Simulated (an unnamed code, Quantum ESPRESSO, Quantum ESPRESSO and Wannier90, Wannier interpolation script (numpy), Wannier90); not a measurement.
# Mn4N: anomalous Hall and Nernst conductivities from Wannier functions

Wanted: a Wannier model of Mn4N with spin–orbit coupling, checked against the run, and its Hall response.

Method: PBE, plane waves, spinors with spin–orbit coupling; Wannier interpolation, in Quantum ESPRESSO and Wannier90.

**What experiment says.** Anomalous Hall conductivity: about -100 S/cm in size; a sputtered film at 4 K, from S. Isogami et al., arXiv:2012.02510 (2020).

### 1. The structure

Symmetry: Pm-3m, No. 221, cubic system. The conventional cell has a = 3.865 Å, b = 3.865 Å, c = 3.865 Å, α = 90.00°, β = 90.00°, γ = 90.00°. Nearest to Mn lie 12 Mn at 2.73 Å. Nearest to Mn lie 2 N at 1.93 Å. Nearest to N lie 6 Mn at 1.93 Å. Farther neighbours and most contacts between anions are not listed.

 

### 2. Self-consistent run

Without spin–orbit coupling the anomalous Hall conductivity of a collinear magnet vanishes, so the run uses two-component states. It also sets the energy scale for the windows of the Wannier step. With the coupling on, the direction of the moments lowers the symmetry and decides which components may be finite.

Starting order: ferri, corner against faces, majority spin along (0.58, 0.58, 0.58).

File scf.in:

```
&control
  calculation = 'scf', prefix = 'w', outdir = './tmp', pseudo_dir = './pseudo'
/
&system
  ibrav = 0, nat = 5, ntyp = 3
  ecutwfc = 82
  occupations = 'smearing', smearing = 'fd', degauss = 0.003675
  nbnd = 115
  noncolin = .true., lspinorb = .true.
  starting_magnetization(1) = 0.380, angle1(1) = 54.7356, angle2(1) = 45.0000
  starting_magnetization(2) = 0.100, angle1(2) = 125.2644, angle2(2) = -135.0000
/
&electrons
  conv_thr = 1e-09, mixing_beta = 0.4, mixing_mode = 'plain', electron_maxstep = 100
/
CELL_PARAMETERS angstrom
 3.86500000 0.00000000 0.00000000
 0.00000000 3.86500000 0.00000000
 0.00000000 0.00000000 3.86500000
ATOMIC_SPECIES
 Mn1 1.0 Mn.upf
 Mn2 1.0 Mn.upf
 N 1.0 N.upf
ATOMIC_POSITIONS crystal
 Mn1 0.00000000 0.00000000 0.00000000
 Mn2 0.50000000 0.50000000 0.00000000
 Mn2 0.50000000 0.00000000 0.50000000
 Mn2 0.00000000 0.50000000 0.50000000
 N 0.50000000 0.50000000 0.50000000
K_POINTS automatic
 6 6 6 0 0 0
```

Started as:

```console
$ OMP_NUM_THREADS=1 mpirun -n 16 pw.x -nk 8 -in scf.in > scf.out
```

The program printed:

```text
[excerpt: banner, timings and solver notes left out]
Program PWSCF v.7.5 starts
     bravais-lattice index     =            0
     lattice parameter (alat)  =       7.3038  a.u.
     unit-cell volume          =     389.6235 (a.u.)^3
     number of atoms/cell      =            5
     number of atomic types    =            3
     number of electrons       =        65.00
     number of Kohn-Sham states=          115
     kinetic-energy cutoff     =      82.0000  Ry
     charge density cutoff     =     328.0000  Ry
     scf convergence threshold =      1.0E-09
     mixing beta               =       0.4000
     number of iterations used =            8  plain     mixing
     Exchange-correlation= PBE
                           (   1   4   3   4   0   0   0)
     Noncollinear calculation with spin-orbit
     celldm(1)=   7.303791  celldm(2)=   0.000000  celldm(3)=   0.000000
     celldm(4)=   0.000000  celldm(5)=   0.000000  celldm(6)=   0.000000
     crystal axes: (cart. coord. in units of alat)
               a(1) = (   1.000000   0.000000   0.000000 )
               a(2) = (   0.000000   1.000000   0.000000 )
               a(3) = (   0.000000   0.000000   1.000000 )
     reciprocal axes: (cart. coord. in units 2 pi/alat)
               b(1) = (  1.000000  0.000000  0.000000 )
               b(2) = (  0.000000  1.000000  0.000000 )
               b(3) = (  0.000000  0.000000  1.000000 )
     PseudoPot. # 1 for Mn read from file:
     ./pseudo/Mn.upf
     Pseudo is Norm-conserving + core correction, Zval = 15.0
     Generated using ONCVPSP code by D. R. Hamann
     PseudoPot. # 2 for Mn read from file:
     ./pseudo/Mn.upf
     Pseudo is Norm-conserving + core correction, Zval = 15.0
     Generated using ONCVPSP code by D. R. Hamann
     PseudoPot. # 3 for N  read from file:
     ./pseudo/N.upf
     Pseudo is Norm-conserving + core correction, Zval =  5.0
     Generated using ONCVPSP code by D. R. Hamann
     atomic species   valence    mass     pseudopotential
     Mn1              15.00     1.00000     Mn( 1.00)
     Mn2              15.00     1.00000     Mn( 1.00)
     N                 5.00     1.00000     N ( 1.00)
     12 Sym. Ops., with inversion, found
   Cartesian axes
     site n.     atom                  positions (alat units)
         1        Mn1    tau(   1) = (   0.0000000   0.0000000   0.0000000  )
[... cut ...]
    24.6213  24.8359  25.5159  25.5165  25.6356  25.6392  29.3423  29.6570
    31.1624  31.1653  31.1728  31.1744  33.2394  33.7537  33.7636  33.8168
    33.8983  33.9059  33.9599  34.2089  34.4090  34.4161  34.4594  34.7797
    34.7832  34.9932  37.3489
          k =-0.3333-0.5000 0.3333 (  4850 PWs)   bands (ev):
   -64.9514 -63.6919 -63.6878 -63.6838 -61.7765 -61.7722 -61.7679 -61.2428
   -34.3153 -33.9147 -33.3961 -33.1821 -33.0934 -33.0657 -32.7925 -32.6894
   -32.6676 -32.1179 -32.0863 -32.0387 -31.0038 -30.8206 -30.8046 -30.3570
   -30.3367 -30.2384 -30.1983 -30.0190 -29.9465 -29.9002 -29.7929 -29.4508
     0.4124   0.5645   8.5268   8.7911   8.8914   8.9666   9.1549   9.2310
    12.4169  12.8202  12.9921  13.1800  13.1932  13.4901  13.5254  13.6269
    13.7550  14.0509  14.3988  14.4546  14.7340  14.7404  14.8027  14.8238
    14.8957  15.1511  15.3159  15.4440  15.6355  16.1002  16.1633  16.3874
    16.5033  16.7649  16.8398  16.9601  16.9855  17.2629  17.2745  17.3088
    17.3571  18.1081  18.1412  18.1838  18.3337  18.5393  18.9780  19.0488
    19.3015  19.8654  19.8954  20.1489  20.6534  20.8006  23.3865  23.4983
    24.0324  24.0791  25.4481  25.5533  26.0934  26.2281  28.6222  28.9121
    31.6390  31.7051  32.6211  32.7622  32.8666  33.0862  33.1558  33.6586
    33.6643  33.8483  33.9954  34.5455  34.6122  34.9616  35.8183  35.8983
    36.1642  36.2711  36.3640
     the Fermi energy is    16.6416 ev
!    total energy              =    -892.01690582 Ry
     estimated scf accuracy    <          2.6E-10 Ry
     smearing contrib. (-TS)   =      -0.00359596 Ry
     internal energy E=F+TS    =    -892.01330985 Ry
     The total energy is F=E-TS. E is the sum of the following terms:
     one-electron contribution =    -359.02762216 Ry
     hartree contribution      =     216.45985143 Ry
     xc contribution           =    -152.39012574 Ry
     ewald contribution        =    -597.05541339 Ry
     total magnetization       =    -0.91    -0.91    -0.91 Bohr mag/cell
     absolute magnetization    =     9.91 Bohr mag/cell
     convergence has been achieved in  39 iterations
     XML data file, charge density, pseudopotentials, collected wavefunctions
     Called by init_run:
     Called by electrons:
     Called by c_bands:
     Called by *egterg:
     Called by h_psi:
                                        0.00s GPU  (     483 calls)
     General routines
     Parallel routines
=------------------------------------------------------------------------------=
   JOB DONE.
=------------------------------------------------------------------------------=
=------------------------------------------------------------------------------=
   JOB DONE.
=------------------------------------------------------------------------------=
```

Elapsed: 6.2 min, on 16 MPI ranks of Arm Neoverse N1, shared host; 1.6 h of CPU time.

Read from the output:

* Fermi energy: 16.64 eV
* magnetization: -0.91, -0.91, -0.91 μB
* absolute magnetization: 9.91 μB

Spin moment in the sphere by atom:

```csv
atom,x (μB),y (μB),z (μB),size
Mn1,2.18,2.18,2.18,3.78
Mn2,-0.96,-0.96,-0.96,1.66
Mn3,-0.96,-0.96,-0.96,1.66
Mn4,-0.96,-0.96,-0.96,1.66
N5,0.08,0.08,0.08,0.13
```

The run ends ferrimagnetic, in the typed pattern.

### 3. Reference path

A path that lies mostly off the mesh serves as the test of the interpolation.

File bands.in:

```
&control
  calculation = 'bands', prefix = 'w', outdir = './tmp', pseudo_dir = './pseudo', verbosity = 'low'
/
&system
  ibrav = 0, nat = 5, ntyp = 3
  ecutwfc = 82
  occupations = 'smearing', smearing = 'fd', degauss = 0.003675
  nbnd = 115
  noncolin = .true., lspinorb = .true.
  starting_magnetization(1) = 0.380, angle1(1) = 54.7356, angle2(1) = 45.0000
  starting_magnetization(2) = 0.100, angle1(2) = 125.2644, angle2(2) = -135.0000
/
&electrons
  conv_thr = 1e-09, mixing_beta = 0.4, mixing_mode = 'plain', electron_maxstep = 100, diago_full_acc = .true.
/
CELL_PARAMETERS angstrom
 3.86500000 0.00000000 0.00000000
 0.00000000 3.86500000 0.00000000
 0.00000000 0.00000000 3.86500000
ATOMIC_SPECIES
 Mn1 1.0 Mn.upf
 Mn2 1.0 Mn.upf
 N 1.0 N.upf
ATOMIC_POSITIONS crystal
 Mn1 0.00000000 0.00000000 0.00000000
 Mn2 0.50000000 0.50000000 0.00000000
 Mn2 0.50000000 0.00000000 0.50000000
 Mn2 0.00000000 0.50000000 0.50000000
 N 0.50000000 0.50000000 0.50000000
K_POINTS crystal_b
6
 0.00000000 0.00000000 0.00000000 10
 0.00000000 0.50000000 0.00000000 10
 0.50000000 0.50000000 0.00000000 10
 0.00000000 0.00000000 0.00000000 10
 0.50000000 0.50000000 0.50000000 10
 0.00000000 0.50000000 0.00000000 10
```

Started as:

```console
$ OMP_NUM_THREADS=1 mpirun -n 16 pw.x -nk 8 -in bands.in > bands.out
```

The program printed:

```text
[excerpt: banner, timings and solver notes left out]
[banner, memory and clock lines left out]
     bravais-lattice index     =            0
     lattice parameter (alat)  =       7.3038  a.u.
     unit-cell volume          =     389.6235 (a.u.)^3
     number of atoms/cell      =            5
     number of atomic types    =            3
     number of electrons       =        65.00
     number of Kohn-Sham states=          115
     kinetic-energy cutoff     =      82.0000  Ry
     charge density cutoff     =     328.0000  Ry
     Exchange-correlation= PBE
[...]
16.5402  16.6164  16.8708  17.1034  17.1279  17.1828  17.3239  17.3518
    17.6828  17.7096  17.7103  17.8642  17.9325  17.9581  18.3297  18.4892
    19.1672  20.3782  20.3931  21.2024  23.1909  23.2352  23.5263  23.5633
    25.0370  25.4349  25.6690  25.7805  26.1471  26.1614  26.4830  26.4955
    28.7520  29.3662  29.5677  29.8615  32.1539  32.2164  32.3934  32.4542
    32.8316  33.3240  33.5240  33.8572  35.9182  35.9522  36.1263  36.3485
    36.8072  36.8575  37.3194
     XML data file, pseudopotentials, collected wavefunctions
                                        0.00s GPU  (     290 calls)
                                        0.00s GPU  (     290 calls)
```

The job ended after 2.3 min (16 MPI ranks).

### 4. Non-self-consistent run

This interface needs every point of a uniform mesh, without symmetry, and many empty states for the outer window.

File nscf.in:

```
&control
  calculation = 'nscf', prefix = 'w', outdir = './tmp', pseudo_dir = './pseudo', verbosity = 'low'
/
&system
  ibrav = 0, nat = 5, ntyp = 3
  ecutwfc = 82
  occupations = 'smearing', smearing = 'fd', degauss = 0.003675
  nbnd = 194
  noncolin = .true., lspinorb = .true.
  starting_magnetization(1) = 0.380, angle1(1) = 54.7356, angle2(1) = 45.0000
  starting_magnetization(2) = 0.100, angle1(2) = 125.2644, angle2(2) = -135.0000
  nosym = .true., noinv = .true.
/
&electrons
  conv_thr = 1e-09, mixing_beta = 0.4, mixing_mode = 'plain', electron_maxstep = 100, diago_full_acc = .true.
/
CELL_PARAMETERS angstrom
 3.86500000 0.00000000 0.00000000
 0.00000000 3.86500000 0.00000000
 0.00000000 0.00000000 3.86500000
ATOMIC_SPECIES
 Mn1 1.0 Mn.upf
 Mn2 1.0 Mn.upf
 N 1.0 N.upf
ATOMIC_POSITIONS crystal
 Mn1 0.00000000 0.00000000 0.00000000
 Mn2 0.50000000 0.50000000 0.00000000
 Mn2 0.50000000 0.00000000 0.50000000
 Mn2 0.00000000 0.50000000 0.50000000
 N 0.50000000 0.50000000 0.50000000
K_POINTS crystal
64
 0.0000000000 0.0000000000 0.0000000000 0.01562500
 0.0000000000 0.0000000000 0.2500000000 0.01562500
 0.0000000000 0.0000000000 0.5000000000 0.01562500
 ... (the rest of the uniform mesh)
```

Started as:

```console
$ OMP_NUM_THREADS=1 mpirun -n 16 pw.x -nk 8 -in nscf.in > nscf.out
```

The program printed:

```text
[excerpt: banner, timings and solver notes left out]
[banner, memory and clock lines left out]
     bravais-lattice index     =            0
     lattice parameter (alat)  =       7.3038  a.u.
     unit-cell volume          =     389.6235 (a.u.)^3
     number of atoms/cell      =            5
     number of atomic types    =            3
     number of electrons       =        65.00
     number of Kohn-Sham states=          194
     kinetic-energy cutoff     =      82.0000  Ry
     charge density cutoff     =     328.0000  Ry
[...]
55.1969  55.5101  57.0015  57.0434  57.1548  57.2003  58.0489  58.4411
    58.4765  58.6774  59.1078  59.1564  59.1607  59.2089  59.5458  59.5575
    59.5806  59.5909  61.9504  62.3713  62.7309  62.7424  62.8717  62.8775
    63.9399  64.0558  64.0684  64.1170  64.1364  64.1566  64.3813  64.7929
    65.3877  65.3928
     the Fermi energy is    16.6279 ev
     (compare with:    16.6416 eV, computed in scf)
     XML data file, pseudopotentials, collected wavefunctions
                                        0.00s GPU  (     332 calls)
                                        0.00s GPU  (     332 calls)
```

Elapsed: 5.4 min, on 16 MPI ranks.

### 5. The interface to Wannier90

Overlaps between neighbouring points give spreads and the position operator; the spin matrices serve the spin current.

File pw2wan.in:

```
&inputpp
  outdir = './tmp', prefix = 'w', seedname = 'w'
  write_mmn = .true., write_amn = .true., write_spn = .true., spn_formatted = .true.
/
```

Started as:

```console
$ OMP_NUM_THREADS=1 mpirun -n 16 pw2wannier90.x -in pw2wan.in > pw2wannier90.out
```

The program printed:

```text
[excerpt: banner, timings and solver notes left out]
[banner, memory and clock lines left out]
     Reading nscf_save data
     ./tmp/w.save/
     IMPORTANT: XC functional enforced from input :
     Exchange-correlation= PBE
                           (   1   4   3   4   0   0   0)
     Any further DFT definition will be discarded
     Please, verify this is what you really want
     Reading collected, re-writing distributed wavefunctions
      Spin CASE ( non-collinear )
  Wannier mode is: standalone
  -----------------
  *** Reading nnkp
  -----------------
[...]
0.000000    0.000000    0.000000  1  1  1    1.000000
[... cut ...]
  *** Compute  A projections
  Number of local k points =       64
  AMN calculated
  ---------------
  *** Compute  M
  ---------------
  Number of local k points =       64
  MMN calculated
  ------------------
  *** Compute  Spin
  ------------------
  Number of local k points =       64
  SPIN calculated
  *** Orbital terms are not computed
  *** SHC terms are not computed
  ----------------
  *** Write bands
  ----------------
  *** Plot info is not printed
  *** Parity info is not printed
  ------------
  *** Stop pp
  ------------
     Internal routines:
     Internal routines:
```

The job ended after 65 s (16 MPI ranks).

(Continued in part 2 of 3.)

[Logs and program files are shortened in this print: banners, set-up blocks, solver, clock and traceback lines can be left out without a mark of their own.]

[Logs are printed without paths, hosts, clocks, repeated set-up lines and the standing remarks that a program may print on its own settings, such as how far it seeks lower states.]

[Hosts, paths, dates, database ids (printed as entryN), source tags and the programs' standing remarks are cut or masked in the printed files.]

[Where a cell is said to come from a database of computed structures, the database is the Materials Project.]

[Lattice constants of own cells that a recipe calls measured were typed without a cited source.]
